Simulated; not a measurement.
# Sc_Al (0) in a 64-atom cell of AlH3 (Fd-3m), part 2 of 2

How does the lattice of AlH3 (Fd-3m) respond to Sc_Al at charge 0, and which states lie at the filling edge? The model is a cell of 64 host atoms with 1 Al taken out and 1 Sc put in.

Plane-wave PAW DFT, PBEsol; relaxation and single points of a defect supercell.

So far: The starting structure; Relaxing the atoms, PBEsol.

## (3) Levels and charges at this geometry

Level of this step: plane-wave PAW DFT, PBEsol; single point of a neutral defect supercell on the structure relaxed with PBEsol.

The relaxed structure is kept and the sampling changed to a 2×2×2 shifted mesh. This run also reports how far each state near the gap is spread.

The sampling is now a 2×2×2 shifted mesh.

Input file q0.point/input.yaml:

```yaml
crystal:
  checkpoint: "../q0.relax.run"
  host: checkpoint
basis:
  ecutwfc: 420
  xc_grid: 2
hamiltonian:
  xc: pbesol
kpoints:
  mp_grid: { grid: [2, 2, 2], shift: [0.5, 0.5, 0.5] }
scf:
  occupations: { method: fermi_dirac, width: 0.01 }
  max_iter: 60
output:
  forces: true
  eigenvalues: true
  charged_corrections:
    epsilon: 3.61
    static_epsilon: 7.73
    defect_position: [0.625, 0.375, 0.375]
  eigenstates: { localisation: true }
  populations: true
  band_densities: [{ bands: [v1, v1] }, { bands: [c1, c1] }]
  write_density: true
  write_potential: true
  volumetric_format: npy
checkpoint:
  read: "../q0.relax.run"
  write: "../q0.point.run"
  compress: false
  write_wavefunctions: false
  write_every: 100000
```

On the command line:

```sh
> dft run input.yaml --threads 4 --pin off --max-ram 7536MiB --backend cpu --events-out ev --progress --plain --runs-dir out
```

Numbers of over 12 decimals in the logs are rounded to 6 here.

The log of the run:

```text
[...]
crystal.checkpoint: the structure is that of <dir>, a `relax` run, at its step 19: its result, under pbesol at a charge of 0 e; 64 atoms read, 0 with a starting moment; crystal.structure_sha256 for this input is
[...]
Crystal: 64 atoms, lattice volume = 734.122 Å³
Basis set: ecut = 420 eV, 14363 PW (Γ), exchange–correlation on 128×128×128 points (8 copies of the dense FFT grid, shifted against one another)
Bands: 116, of which v1, the nominal top of the filled ones, is band 52 counted from 1 (51 counted from 0)
Symmetry: 1 space group operations
[...]
k-points: 4 of 8 (time reversal used)
[...]
Stability of the state it starts from, as read at its close in the unpolarized treatment: not read negative (Ritz values of 1 − χ₀K, real part plus size of imaginary part, from 1.1 to 1.3, by its mixing steps under no symmetry)
[...]
iter 1 solved again at ethr=2.56e-6 eV; its pass at ethr=3.10e-3 eV (dr2=2.66e-3 eV) is discarded
[...]
SCF iter   6: F=-10731.283461 eV  HF=-10731.283461 eV  |F-HF|=1.30e-8  |Δ(HF+E_count)|=   5.87e-8  Δρ=1.28e-6  dr2=2.35e-8  ethr=9.62e-11  ⟨swp⟩=14.0  Hψ=2829  notcnv=0
SCF 1 converged in 6 iterations: F = -10731.283461 eV  dr2 = 2.35e-8
[...]
WARN: The input density's exchange-correlation potential varies sharply where the density is thin. Do not read a vacuum level from v_tot or v_xc, or from such a field of the output density. [...]
SCF converged after 6 iterations
Free energy (F): -10731.283461 eV
[...]
Internal energy: -10731.283461 eV  (E = F + TS)
E sigma→0 (E₀):  -10731.283461 eV
Fermi energy:    1.333497 eV
[...]
--- Forces (eV/Å), atoms counted from 1 ---
  atom   1  Al    -0.01027855    -0.00111181     0.01037062
  atom   2  Al    -0.01008953     0.01148357    -0.00271281
  atom   3  Sc     0.04842143     0.02009706     0.01876113
  [... 16 atoms left out ...]
  atom  20  H      0.00665997    -0.01272762    -0.01968483
  [... 6 atoms left out ...]
  atom  27  H      0.00592331    -0.01876936    -0.01210996
  [... 12 atoms left out ...]
  atom  40  H     -0.02207260     0.01273930     0.01322899
  [... 2 atoms left out ...]
  atom  43  H     -0.00055669    -0.01676830    -0.00392736
  [... 3 atoms left out ...]
  atom  47  H     -0.02363575    -0.00431211     0.00788040
  [... 3 atoms left out ...]
  atom  51  H     -0.00203413    -0.00546246    -0.01884152
  [... 3 atoms left out ...]
  atom  55  H     -0.01714770     0.00597147    -0.00675339
  [... 3 atoms left out ...]
  atom  59  H      0.00334182    -0.01557064    -0.01143928
  [... 3 atoms left out ...]
  atom  63  H      0.00022491    -0.00231713    -0.00782019
  [... 1 atom left out ...]
  max |Σ_I F_I| component: 2.51e-5 eV/Å
--- Band table (eV) ---
[...]
[... further k-points left out ...]
--- Löwdin populations: 64 sites ---
  site symbol       q [e]
     0     Al      2.3204
     1     Al      2.3204
     2     Sc     10.2688
  [... 16 atoms left out ...]
    19      H      1.2244
  [... 6 atoms left out ...]
    26      H      1.2243
  [... 12 atoms left out ...]
    39      H      1.2223
  [... 2 atoms left out ...]
    42      H      1.1570
  [... 3 atoms left out ...]
    46      H      1.1779
  [... 3 atoms left out ...]
    50      H      1.1570
  [... 3 atoms left out ...]
    54      H      1.1778
  [... 3 atoms left out ...]
    58      H      1.1766
  [... 3 atoms left out ...]
    62      H      1.1595
  [... 1 atom left out ...]
  spilling = 0.012411 (of n_electrons = 104.000000)
--- Band densities, each state counted as filled ---
  window                                       electrons  max residual (eV)  cut levels
  bands: [v1, v1]                               2.000000             2.7e-9           0
  bands: [c1, c1]                               2.000000             2.7e-4           0
```

Elapsed: 20 s, on 4 threads of Arm Neoverse V1, shared host; peak memory 1.8 GiB; 74 s of CPU time.

The column dr2 measures how far the density is from self-consistency, as an energy; F and HF (Harris–Foulkes) agree once it is small.

Under PBEsol at a 2×2×2 shifted mesh the largest force component on this structure is 0.05 eV/Å.

From eigenstates.tsv, first k-point; energies on the run's zero. The participation number counts the atoms that a state is spread over, of 64; bands count from 0.

```tsv
spin	band	energy (eV)	occupation	participation	largest share on	share
both	46	-1.186	2.00	35.1	H26	0.06
both	47	-0.957	2.00	39.2	H32	0.05
both	48	-0.895	2.00	30.9	H40	0.10
both	49	-0.732	2.00	30.7	H20	0.07
both	50	-0.508	2.00	33.5	H24	0.05
both	51	-0.406	2.00	36.1	H40	0.06
both	52	3.075	0.00	37.5	Sc3	0.07
both	53	3.244	0.00	42.5	Sc3	0.07
both	54	3.311	0.00	29.5	Sc3	0.14
both	55	3.449	0.00	34.8	Sc3	0.09
both	56	3.714	0.00	24.2	Sc3	0.16
```

Under PBEsol at the first k-point of a 2×2×2 shifted mesh, the highest filled state is spread over 36 of 64 atoms, and the lowest empty one, 3.48 eV above it, is spread over 37 of 64 atoms.

Valence electrons by atom (Löwdin), nearest atoms first, with the excess over far atoms of the same element, which can also hold differences between inequivalent host sites (the log counts sites from 0):

```tsv
atom	distance from the centre (Å)	electrons	excess
Sc3	0.53	10.269	-
H40	1.66	1.222	0.021
H27	1.66	1.224	0.023
H20	1.67	1.224	0.023
H43	2.04	1.157	-0.045
H51	2.04	1.157	-0.045
H63	2.06	1.159	-0.042
H59	2.55	1.177	-0.025
```

Smooth density of the highest filled band in the ac plane at fractional y = 0.375, through the centre, with atoms of Al and Sc within 0.45 Å of it.

Ten steps, logarithmic in the rise over the least value, from '0' (0.00 × 1e-2 Å⁻³) to '9' (2.45 × 1e-2 Å⁻³), each cell a mean:
```
6543443210000000011221356
4432332100000000000110123
3321244310000000000000012
4433577531011100000000023
5545789752123210000000124
4445799963244321001100023
3234689864355431000100012
1112467763355421000000001
0000234432233210011100000
0000123432244432222210000
0000234543467654444431000
0000234443578875555532000
0000123322478876666542100
0000012211356776666542100
0000000000134567887533211
1000000000235568998543332
1100000000245678998544432
2100001001245677777544433
3210001000235565554433333
2210000000123444444321223
2100000000012233454421133
4310111000000112445432455
6521232100000001334332567
7533343210000000122322467
```
Columns run along a (9.0 Å), rows up along c (9.0 Å). Atoms in or near the plane, at fractional coordinates: Al at (0.13, 0.87), Sc at (0.66, 0.34), Al at (0.38, 0.62), Al at (0.87, 0.13).

Smooth density of the lowest empty band in the ac plane at fractional y = 0.375, through the centre, with atoms of Al and Sc within 0.45 Å of it.

Values in Å⁻³, 13 rows by 16 columns, each cell a mean:
```
0.012 0.018 0.014 0.008 0.001 0.000 0.001 0.000 0.000 0.000 0.001 0.002 0.003 0.005 0.003 0.002
0.015 0.010 0.007 0.005 0.001 0.000 0.001 0.001 0.000 0.000 0.000 0.001 0.001 0.001 0.001 0.004
0.007 0.008 0.005 0.002 0.000 0.001 0.001 0.001 0.001 0.000 0.000 0.000 0.000 0.000 0.000 0.002
0.001 0.001 0.001 0.001 0.001 0.002 0.003 0.004 0.002 0.000 0.000 0.000 0.000 0.000 0.000 0.000
0.000 0.000 0.000 0.000 0.001 0.001 0.002 0.004 0.002 0.000 0.000 0.000 0.000 0.001 0.001 0.000
0.001 0.001 0.000 0.000 0.001 0.001 0.002 0.003 0.002 0.001 0.001 0.001 0.001 0.001 0.001 0.001
0.001 0.000 0.000 0.000 0.001 0.001 0.001 0.002 0.002 0.003 0.004 0.003 0.002 0.002 0.002 0.001
0.001 0.001 0.000 0.001 0.001 0.000 0.000 0.001 0.004 0.015 0.031 0.015 0.006 0.004 0.003 0.002
0.001 0.001 0.001 0.000 0.000 0.000 0.001 0.001 0.005 0.026 0.059 0.031 0.009 0.006 0.004 0.003
0.003 0.001 0.001 0.000 0.000 0.001 0.001 0.001 0.002 0.005 0.015 0.017 0.009 0.007 0.007 0.006
0.006 0.002 0.001 0.000 0.000 0.001 0.001 0.001 0.001 0.002 0.004 0.008 0.012 0.010 0.010 0.014
0.006 0.001 0.001 0.001 0.000 0.000 0.001 0.001 0.001 0.001 0.003 0.008 0.017 0.014 0.012 0.017
0.002 0.006 0.007 0.003 0.001 0.000 0.001 0.001 0.001 0.001 0.002 0.004 0.012 0.018 0.016 0.008
```
Columns run along a (9.0 Å), rows up along c (9.0 Å). Atoms in or near the plane, at fractional coordinates: Al at (0.13, 0.87), Sc at (0.66, 0.34), Al at (0.38, 0.62), Al at (0.87, 0.13).

Valence density in the ac plane at fractional y = 0.375, through the centre, with atoms of Al and Sc within 0.45 Å of it. It is the smooth field of the valence electrons, not physical close to the nuclei.

Values in e/Å³, 13 rows by 16 columns, each cell a mean:
```
0.2 0.2 0.1 0.2 0.1 0.0 0.0 0.0 0.0 0.0 0.0 0.0 0.0 0.1 0.1 0.2
0.2 0.1 0.1 0.2 0.1 0.0 0.0 0.0 0.0 0.0 0.0 0.0 0.0 0.0 0.0 0.1
0.2 0.2 0.2 0.3 0.3 0.1 0.1 0.1 0.0 0.0 0.0 0.0 0.0 0.0 0.0 0.1
0.1 0.1 0.1 0.3 0.4 0.2 0.2 0.2 0.1 0.0 0.0 0.0 0.0 0.0 0.0 0.0
0.0 0.0 0.0 0.1 0.2 0.1 0.1 0.1 0.1 0.0 0.0 0.0 0.0 0.0 0.0 0.0
0.0 0.0 0.0 0.1 0.1 0.1 0.1 0.2 0.2 0.1 0.1 0.1 0.0 0.0 0.0 0.0
0.0 0.0 0.0 0.0 0.1 0.1 0.2 0.3 0.3 0.2 0.1 0.1 0.1 0.0 0.0 0.0
0.0 0.0 0.0 0.0 0.0 0.0 0.1 0.1 0.2 0.6 1.9 1.1 0.2 0.1 0.0 0.0
0.0 0.0 0.0 0.0 0.0 0.0 0.0 0.1 0.2 1.6 5.4 3.3 0.4 0.1 0.1 0.1
0.0 0.0 0.0 0.0 0.0 0.0 0.0 0.1 0.1 0.4 1.4 0.9 0.2 0.3 0.2 0.1
0.1 0.0 0.0 0.0 0.0 0.0 0.0 0.0 0.0 0.1 0.1 0.2 0.2 0.2 0.1 0.1
0.1 0.1 0.0 0.0 0.0 0.0 0.0 0.0 0.0 0.0 0.1 0.2 0.2 0.1 0.1 0.2
0.3 0.1 0.1 0.1 0.0 0.0 0.0 0.0 0.0 0.0 0.0 0.1 0.1 0.1 0.2 0.4
```
Columns run along a (9.0 Å), rows up along c (9.0 Å). Atoms in or near the plane, at fractional coordinates: Al at (0.13, 0.87), Sc at (0.66, 0.34), Al at (0.38, 0.62), Al at (0.87, 0.13).

## (4) Outcome

* charge: 0
* total moment: none, the run has no spin polarisation
* energy gained in the first finished relaxation of this state as set up: 2.63 eV, from the randomly displaced start
* largest displacement from the ideal sites: 0.79 Å
* neighbours of Sc3: H 1.93, H 1.93, H 1.93, H 1.99, H 1.99, H 1.99 Å
* move of Sc3 off its site: 0.53 Å
* highest filled state at the first k-point: spread over 36 of 64 atoms
* lowest empty state at the first k-point: 3.48 eV above it, spread over 37 of 64 atoms

In words: At charge 0 the cell relaxes by 2.63 eV from its start (a figure that depends in part on that start) in its first finished relaxation; after the last one (PBEsol) atoms stand up to 0.79 Å from the ideal sites; at the first k-point the highest filled state is spread over 36 of 64 atoms and the lowest empty one lies 3.48 eV above it. The energy fell by 2.630 eV from the randomly displaced start; against the sites as typed, H59 ends farthest off, by 0.79 Å, once the mean shift is taken out. Keep in mind: PBEsol makes the gap too small and tends to spread out bound carriers.

[Logs are printed without paths, hosts, clocks, repeated set-up lines and the standing remarks that a program may print on its own settings, such as how far it seeks lower states.]

[Hosts, paths, dates, database ids (printed as entryN), source tags and the programs' standing remarks are cut or masked in the printed files.]

[A defect's name tells the site on which it was built; relaxed atoms can leave that site.]

[For some hosts the program warned that the k-mesh of the response run may be too coarse for force constants and the static dielectric constant; such warnings are not shown here.]
